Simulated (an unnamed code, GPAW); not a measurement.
# Optical response of a layer of ZrS2 (model structure), part 2 of 2

Wanted: the polarisability per area and the absorbance of a ZrS2 (model structure) sheet. The structure is a model built here, which may or may not match a known phase. The cell is first relaxed with the unnamed code.

GPAW 26.7.0; DFT, LDA, plane-wave PAW (GPAW data sets), scalar-relativistic, RPA, optical limit.

So far: The starting structure; Relaxation.

### 3. Ground state

First the ground state: is it a metal or has it a gap?

This step: DFT, LDA, plane-wave PAW (GPAW data sets), scalar-relativistic, ground state (GPAW 26.7.0).

The cell differs from the one that the last finished run ended in (c 29.703 → 18.848 Å).

gs.py

```python
from ase import Atoms
from ase.dft.bandgap import bandgap
from gpaw import GPAW, PW, FermiDirac

atoms = Atoms(['Zr', 'S', 'S'],
              cell=[[3.607936211612, 0.000000003001, 0.000000000000],
                    [-1.803968108405, 3.124564412989, 0.000000000000],
                    [0.000000000000, 0.000000000000, 18.847500000000]],
              scaled_positions=[[1.000000000000, 1.000000000000, 0.500000000000],
                                [0.333333333333, 0.666666666667, 0.423629261300],
                                [0.666666666667, 0.333333333333, 0.576370738700]],
              pbc=[True, True, False])
atoms.calc = GPAW(mode=PW(500), xc='LDA', kpts={'size': (7, 7, 1), 'gamma': True},
                  occupations=FermiDirac(0.05), maxiter=150, txt='gs.txt')
print('energy (eV)', atoms.get_potential_energy())
print('Fermi level (eV)', atoms.calc.get_fermi_level())
print('valence electrons', atoms.calc.get_number_of_electrons())
print('gap (eV)', bandgap(atoms.calc, output=None)[0])
print('direct gap (eV)', bandgap(atoms.calc, direct=True, output=None)[0])
atoms.calc.write('gs.gpw')
```

Run with:

```
$ OMP_NUM_THREADS=1 python gs.py
```

Numbers of over 12 decimals in the logs are rounded to 6 here.

The program printed:

```text
__  _  _
 | _ |_)|_||  |
 |__||  | ||/\| - 26.7.0

Versions:
  Python: 3.12.14
  ASE:    3.29.0
  Numpy:  2.5.5
  Scipy:  1.18.1
  Libxc:  7.0.0

Input parameters:
  mode=PW(ecut=500.0),
  kpts=MonkhorstPack(size=(7, 7, 1), gamma=True),
  maxiter=150,
  occupations=Occupations(name='fermi-dirac', width=0.05, fixmagmom=False),
  xc=XC(name='LDA')

Diagonalizing LCAO Hamiltonian
Converting LCAO to pw mode

           S Zr

        S

Atoms  # Å, Bohr magnetons
|   | symbol |         x |        y |         z |    initial magnetic moments |
| 0 |     Zr |  1.803968 | 3.124564 |  9.423750 | ( 0.0000,  0.0000,  0.0000) |
| 1 |      S | -0.000000 | 2.083043 |  7.984353 | ( 0.0000,  0.0000,  0.0000) |
| 2 |      S |  1.803968 | 1.041521 | 10.863147 | ( 0.0000,  0.0000,  0.0000) |

Unit cell  # Å
| periodic |         x |        y |         z |   lengths |     angles |
|      yes |  3.607936 | 0.000000 |  0.000000 |  3.607936 |  90.000000 |
|      yes | -1.803968 | 3.124564 |  0.000000 |  3.607936 |  90.000000 |
|       no |  0.000000 | 0.000000 | 18.847500 | 18.847500 | 120.000000 |

Number of symmetries: 12
Symmetry operations  # r_c * U_cc + t_c -> r_c
|    | kind |            matrix            |
|  0 |  σ   |  1, 1, 0,  0,-1, 0,  0, 0, 1 |
|  1 |  S6  |  1, 1, 0, -1, 0, 0,  0, 0,-1 |
|  2 |  E   |  1, 0, 0,  0, 1, 0,  0, 0, 1 |
|  3 |  C2  |  1, 0, 0, -1,-1, 0,  0, 0,-1 |
|  4 |  C2  |  0, 1, 0,  1, 0, 0,  0, 0,-1 |
|  5 |  C3  |  0, 1, 0, -1,-1, 0,  0, 0, 1 |
|  6 |  S6  |  0,-1, 0,  1, 1, 0,  0, 0,-1 |
|  7 |  σ   |  0,-1, 0, -1, 0, 0,  0, 0, 1 |
|  8 |  σ   | -1, 0, 0,  1, 1, 0,  0, 0, 1 |
|  9 |  i   | -1, 0, 0,  0,-1, 0,  0, 0,-1 |
| 10 |  C3  | -1,-1, 0,  1, 0, 0,  0, 0, 1 |
| 11 |  C2  | -1,-1, 0,  0, 1, 0,  0, 0,-1 |

BZ-sampling:
  Number of BZ points: 49
  Number of IBZ points: 8

  Monkhorst-Pack size: [7, 7, 1]
  Monkhorst-Pack shift: [0, 0, 0]

K-points  # in reciprocal-cell coordinates
|   |                                coordinates |     weight |
| 0 | (  0.00000000,   0.00000000,   0.00000000) | 0.02040816 |
| 1 | (  0.14285714,   0.00000000,   0.00000000) | 0.12244898 |
| 2 | (  0.28571429,  -0.14285714,   0.00000000) | 0.12244898 |
| 3 | (  0.28571429,   0.00000000,   0.00000000) | 0.12244898 |
| 4 | (  0.42857143,  -0.14285714,   0.00000000) | 0.24489796 |
| 5 | (  0.42857143,   0.00000000,   0.00000000) | 0.12244898 |
| 6 | (  0.42857143,   0.28571429,   0.00000000) | 0.12244898 |
| 7 | (  0.42857143,   0.42857143,   0.00000000) | 0.12244898 |

Plane wave coefficients: 5481
Cutoff: 500.0 eV

Spin-components: 1 (collinear spins)
Bands:           19
Projectors:      16
Spin-degeneracy: 2
Datatype:        complex128

Parallelization:
  kpt:    1
  domain: 1
  band:   1

Density:
  Valence electrons: 24.0
  Components: 1
  Grid points: [20 20 98]
  Charge: 0.0  # |e|

Potential:
  Grid points: [20 20 98]

species:
  Zr:
    name:    Zirconium
    id:
    Z:       40.0
    valence: 12
    core:    28
    charge:  0.0  # [|e|]
    compensation charges:
      type: gauss
      rc: 0.40  # [Å]
      lmax: 2
    cutoffs:
      filter: 2.39  # [Å]
      core: 1.59  # [Å]
    projectors
    | kind |    occ | energy [eV] | rcut [Å] |
    |   4s |  2.000 |     -54.491 |    1.323 |
    |   5s |  2.000 |      -4.587 |    1.323 |
    |   4p |  6.000 |     -32.510 |    1.334 |
    |   5p |  0.000 |      -1.548 |    1.334 |
    |   4d |  2.000 |      -3.736 |    1.244 |
    |    d |        |      23.475 |    1.244 |

    Using partial waves for Zr as LCAO basis

  S:
    name:    Sulfur
    id:
    Z:       16.0
    valence: 6
    core:    10
    charge:  0.0  # [|e|]
    compensation charges:
      type: gauss
      rc: 0.24  # [Å]
      lmax: 2
    cutoffs:
      filter: 1.77  # [Å]
      core: 1.66  # [Å]
    projectors
    | kind |    occ | energy [eV] | rcut [Å] |
    |   3s |  2.000 |     -17.278 |    0.974 |
    |   3p |  4.000 |      -7.106 |    0.979 |
    |    s |        |       9.933 |    0.974 |
    |    p |        |      20.105 |    0.979 |
    |    d |        |       0.000 |    0.900 |

    Using partial waves for S as LCAO basis

Reference energy: -119435.730582  # eV

eigensolver:
  PPCG
  Converge bands: occupied
  niter=2

density mixing:
  MSR1-Mixer
  Pratt-step length: 0.05
  Maximum mixing coefficient: 0.75
  Old densities: 10
  SVD Regularization: 0.005
  Good broyden scale: 1.0
  Trust region scale: 1.0
  Backstep threshold: 4.0
  History deletion threshold: 6.0
  Fourier metric: weight=20.0, sigma=0.015

occupation numbers:
  Fermi-Dirac:
    width: 0.0500  # eV

poisson solver:
  ecut: 4000.0  # eV

xc functional:
  name: None

convergence criteria:
- Maximum [total energy] change in last 3 cyles: 0.0005 eV / valence electron
- Maximum integral of absolute [dens]ity change: 0.0001 electrons / valence electron
- Maximum integral of absolute [eigenst]ate change: 4e-08 eV^2 / valence electron
maximum number of iterations: 150

SCF iterations
|iter     |      energy | eigst |  dens |
|iter:   1||  -22.915879 | +0.36 |       |
|iter:   2||  -22.785578 | -1.21 | -1.04 |
|iter:   3||  -22.261089 | -0.94 | -1.09 |
|iter:   4||  -22.196760 | -1.54 | -1.50 |
|iter:   5||  -22.174334 | -2.37 | -1.74 |
|iter:   6||  -22.172818 | -3.64 | -2.03 |
|iter:   7||  -22.172822c| -4.56 | -3.18 |
|iter:   8||  -22.172824c| -5.59 | -3.62 |
|iter:   9||  -22.172824c| -6.57 | -4.43c|
|iter:  10||  -22.172824c| -7.44c| -5.04c|

Converged in 10 steps
Energy contributions relative to reference atoms: (reference = -119435.730582)

Energy contributions:
  Kinetic:          20.153698
  Coulomb:         -23.060787
  Zero:              0.380757
  External:          0.000000
  Xc:              -19.646489
  Entropy:          -0.000007
  Spinorbit:         0.000000
  ----------------------------
  Free energy:     -22.172827
  Extrapolated:    -22.172824

dipole moment: (-19.780290, 11.420157, 0.000006)  # |e|*Ang

Fermi level: -2.414
Eigenvalues  # (at kpt = [0.000, 0.000, 0.000])
| band index |      eig [eV] | occ [0-2] |
|          0 |       -51.523 |     2.000 |
|        ... |               |           |
|          4 |       -15.478 |     2.000 |
|          5 |       -14.214 |     2.000 |
|          6 |        -6.866 |     2.000 |
|          7 |        -5.650 |     2.000 |
|          8 |        -5.650 |     2.000 |
|          9 |        -3.883 |     2.000 |
|         10 |        -2.891 |     2.000 |
|         11 |        -2.891 |     2.000 |
|         12 |        -1.331 |     0.000 |
|         13 |        -1.331 |     0.000 |
|         14 |        -0.380 |     0.000 |
|         15 |         2.468 |     0.000 |
|         16 |         2.468 |     0.000 |
|         17 |         2.638 |     0.000 |
|         18 |         3.124 |     0.000 |

Gap: 1.010 eV
Transition (v -> c):
  (s=0, k=0, n=11, [0.00, 0.00, 0.00]) -> (s=0, k=5, n=12, [0.43, 0.00, 0.00])
Direct/indirect transitions are different
Direct gap: 1.560 eV
Transition at: (s=0, k=0, n=11, [0.00, 0.00, 0.00])
vacuum-level: 3.613  # V

--- standard output ---
energy (eV) -22.172824
Fermi level (eV) -2.413593
valence electrons 24.0
gap (eV) 1.009503
direct gap (eV) 1.560058
```

This step gave:

| Property | Result |
| --- | --- |
| energy | -22.17 eV |
| Fermi energy | -2.414 eV |
| gap on the k-mesh | 1.010 eV |
| direct gap on the mesh | 1.560 eV |
| electrons | 24 |

There is a gap, 1.01 eV on this mesh (points off the mesh can give less), so no carriers' term is needed.

### 4. Bands for the response

At the fixed density, many empty bands are solved on the mesh of the response, since the spectrum sums over them.

This step: DFT, LDA, plane-wave PAW (GPAW data sets), scalar-relativistic, bands at fixed density (GPAW 26.7.0).

nscf.py

```python
from ase.dft.bandgap import bandgap
from gpaw import GPAW, FermiDirac

calc = GPAW('gs.gpw').fixed_density(kpts={'size': (18, 18, 1), 'gamma': True}, nbands=55, convergence={'bands': 49},
                                    occupations=FermiDirac(0.001), txt='nscf.txt')
print('gap (eV)', bandgap(calc, output=None)[0])
print('direct gap (eV)', bandgap(calc, direct=True, output=None)[0])
print('top band over the Fermi level (eV)', min(calc.get_eigenvalues(kpt=k)[48] for k in range(len(calc.get_ibz_k_points()))) - calc.get_fermi_level())
calc.write('full.gpw', mode='all')
```

Run with:

```
$ OMP_NUM_THREADS=1 python nscf.py
```

The program printed:

```text
Diagonalizing LCAO Hamiltonian
Converting LCAO to pw mode
convergence criteria:
- Maximum integral of absolute [eigenst]ate change: 4e-08 eV^2 / valence electron
maximum number of iterations: 150

SCF iterations
|iter     |      energy | eigst |  dens |
|iter:   1||             | +3.53 |       |
|iter:   2||             | +2.17 |       |
|iter:   3||             | +1.33 |       |
|iter:   4||             | +0.38 |       |
|iter:   5||             | -0.46 |       |
|iter:   6||             | -1.28 |       |
|iter:   7||             | -2.07 |       |
|iter:   8||             | -2.84 |       |
|iter:   9||             | -3.56 |       |
|iter:  10||             | -4.24 |       |
|iter:  11||             | -4.87 |       |
|iter:  12||             | -5.47 |       |
|iter:  13||             | -6.01 |       |
|iter:  14||             | -6.49 |       |
|iter:  15||             | -6.92 |       |
|iter:  16||             | -7.28 |       |
|iter:  17||             | -7.66c|       |
SCF steps: 17
  __  _  _
 | _ |_)|_||  |
 |__||  | ||/\| - 26.7.0

Versions:
  Python: 3.12.14
  ASE:    3.29.0
  Numpy:  2.5.5
  Scipy:  1.18.1
  Libxc:  7.0.0

Input parameters:
  mode=PW(ecut=500.0),
  convergence={'bands': 49},
  gpts=array([20, 20, 98]),
  kpts=MonkhorstPack(size=(18, 18, 1), gamma=True),
  maxiter=150,
  nbands=55,
  occupations=Occupations(name='fermi-dirac', width=0.001, fixmagmom=False),
  parallel={},
  xc=XC(name='LDA')

--- standard output ---
gap (eV) 0.970823
direct gap (eV) 1.560058
top band over the Fermi level (eV) 18.107393
```

Numbers from this step:

```
gap on the k-mesh : 0.9708 eV
```

### 5. Dielectric function, RPA

Transitions between filled and empty bands, summed over the zone, give the optical response, so mesh, band count and broadening shape it.

The induced potential is part of this response.

This step: DFT, LDA, plane-wave PAW (GPAW data sets), scalar-relativistic, RPA, optical limit (GPAW 26.7.0).

df.py

```python
from gpaw.response.df import DielectricFunction

df = DielectricFunction('full.gpw', frequencies={'type': 'nonlinear', 'domega0': 0.03, 'omega2': 8},
                        ecut=50,
                        eta=0.15,
                        nbands=49,
                        truncation='2D',
                        txt='df.txt')
for direction in ['x', 'z']:
    df.get_polarizability(xc='RPA', direction=direction, filename=f'df_{direction}.csv')
```

Run with:

```
$ OMP_NUM_THREADS=1 python df.py
```

The program printed:

```text
Using integrator: PointIntegrator
NonLinearFrequencyDescriptor(from 0.000 to 70.275 eV, 506 points)
Nonperiodic BCs:  [False False  True]
Using integrator: PointIntegrator
NonLinearFrequencyDescriptor(from 0.000 to 70.275 eV, 506 points)
Nonperiodic BCs:  [False False  True]

Calculating chi0 body with:
    Ground state adapter containing:
    Number of spins: 1
    Number of kpoints: 324
    Number of irreducible kpoints: 37
    Number of completely occupied states: 12
    Number of partially occupied states: 12

    Linear response parametrization:
    q_c: [0.0, 0.0, 0.0]
    Number of frequency points: 506
    Planewave cutoff: 50.0
    Number of bands: 49
    Number of planewaves: 165
    Broadening (eta): 0.15

Integrating chi0 body.

Symmetries of q_c:
    Direct symmetries (Uq -> q): 12
    Indirect symmetries (TUq -> q): 0
In total 12 allowed symmetries.

37 groups of equivalent kpoints. 88.580247% reduction.

Integral kind: spectral function

Calculating chi0 optical extensions with:
    Ground state adapter containing:
    Number of spins: 1
    Number of kpoints: 324
    Number of irreducible kpoints: 37
    Number of completely occupied states: 12
    Number of partially occupied states: 12

    Linear response parametrization:
    Number of frequency points: 506
    Planewave cutoff: 50.0
    Number of bands: 49
    Number of planewaves: 165
    Broadening (eta): 0.15
Integrating chi0 head and wings.

Symmetries of q_c:
    Direct symmetries (Uq -> q): 12
    Indirect symmetries (TUq -> q): 0
In total 12 allowed symmetries.

37 groups of equivalent kpoints. 88.580247% reduction.

Integral kind: spectral function wings
```

Read-outs, printed or worked out from the files:

| Property | Result |
| --- | --- |
| static polarisability along x | 4.755 Å |
| strongest absorbance peak | 5.763 eV |
| peak absorbance | 15.11 % |

The absorbance of the free sheet, E ∥ x has structure finer than the step of the table below, so its rows give means over 0.5 eV, whole bins alone (the curve runs from 0 to 15.0 eV). Peaks (eV: height): 2.36: 10.8, 5.77: 15.1, 9.55: 9.59, 13.17: 6.14.

Values under the direct gap are tails of Lorentzian lines. Absorbance of the free sheet, E ∥ x against photon energy; means over each step:

```csv
photon energy (eV),"absorbance of the free sheet, E ∥ x (%)"
0.5,0.0368
1.0,0.216
1.5,1.58
2.0,7.01
2.5,9.22
3.0,4.94
3.5,3.46
4.0,5.28
4.5,7.21
5.0,10.4
5.5,13.0
6.0,14.5
6.5,13.2
7.0,9.60
7.5,7.36
8.0,7.32
8.5,7.60
9.0,7.82
9.5,8.84
10.0,7.56
10.5,7.11
11.0,5.46
11.5,4.66
12.0,4.39
12.5,4.58
13.0,5.72
13.5,5.70
14.0,5.58
14.5,5.43
```

The Im polarisability per area has structure finer than the step of the table below, so its rows give means over 0.5 eV, whole bins alone (the curve runs from 0 to 15.0 eV). Peaks (eV: height): E ∥ x 2.28: 8.30, 5.77: 4.89; E ∥ z 12.34: 0.303, 13.77: 0.252.

Values under the direct gap are tails of Lorentzian lines. The Im polarisability per area by photon energy; means over each step:

```csv
photon energy (eV),E ∥ x (Å),E ∥ z (Å)
0.5,0.105,2.6e-4
1.0,0.325,5.6e-4
1.5,1.61,0.00103
2.0,5.87,0.00274
2.5,6.52,0.00713
3.0,2.74,0.00765
3.5,1.61,0.0166
4.0,2.18,0.0155
4.5,2.72,0.0121
5.0,3.67,0.0140
5.5,4.30,0.0174
6.0,4.47,0.0171
6.5,3.70,0.0385
7.0,2.41,0.0492
7.5,1.67,0.0482
8.0,1.55,0.0534
8.5,1.53,0.0664
9.0,1.48,0.0693
9.5,1.61,0.0568
10.0,1.29,0.0714
10.5,1.15,0.107
11.0,0.827,0.124
11.5,0.668,0.168
12.0,0.602,0.252
12.5,0.604,0.272
13.0,0.734,0.215
13.5,0.705,0.233
14.0,0.664,0.221
14.5,0.622,0.186
```

Re polarisability per area against photon energy:

```csv
photon energy (eV),E ∥ x (Å),E ∥ z (Å)
0.0,4.75,0.345
0.5,4.91,0.346
1.0,5.51,0.347
1.5,7.10,0.349
2.0,7.02,0.354
2.5,0.00429,0.356
3.0,0.444,0.359
3.5,1.43,0.365
4.0,2.45,0.359
4.5,2.15,0.364
5.0,2.50,0.376
5.5,1.35,0.380
6.0,-0.185,0.394
6.5,-1.33,0.420
7.0,-1.78,0.397
7.5,-1.09,0.405
8.0,-0.739,0.411
8.5,-0.787,0.431
9.0,-0.642,0.416
9.5,-0.651,0.438
10.0,-0.854,0.474
10.5,-0.940,0.488
11.0,-0.916,0.505
11.5,-0.756,0.531
12.0,-0.581,0.526
12.5,-0.466,0.408
13.0,-0.394,0.432
13.5,-0.482,0.450
14.0,-0.533,0.406
14.5,-0.487,0.485
```

### 6. What came out

| Property | Result |
| --- | --- |
| static polarisability along x | 4.75 Å |
| strongest absorbance peak | 5.76 eV |
| peak absorbance | 15.1 % |

At this level (LDA, RPA) the ZrS2 sheet has a static in-plane polarisability of 4.75 Å and absorbs 10.5 % of green light at normal incidence. In the base run the highest peak of the absorbance is 15.1 % of normally incident light, at 5.76 eV (E ∥ x, up to 15 eV). On the mesh the gap is 0.97 eV and the least direct gap 1.56 eV, so on this mesh the band edges lie at different points. Excitons and phonon-assisted transitions are missing; LDA gaps are as a rule too small, which pulls the onset down and the polarisability up. The sum runs over mesh points, so small or evenly spaced maxima can still be ripples of the mesh. GPAW gives the polarisability directly, with the Coulomb interaction cut off across the sheet. In this version of GPAW the matrix elements of the optical limit are incomplete, which can lower ε − 1 by up to a tenth where first-row anions or d states rule, and shift it by more in d metals.

[Machine, clock and banner lines and Python warnings are left out of the logs.]

[Logs are printed without paths, hosts, clocks, repeated set-up lines and the standing remarks that a program may print on its own settings, such as how far it seeks lower states.]

[Hosts, paths, dates, database ids (printed as entryN), source tags and the programs' standing remarks are cut or masked in the printed files.]
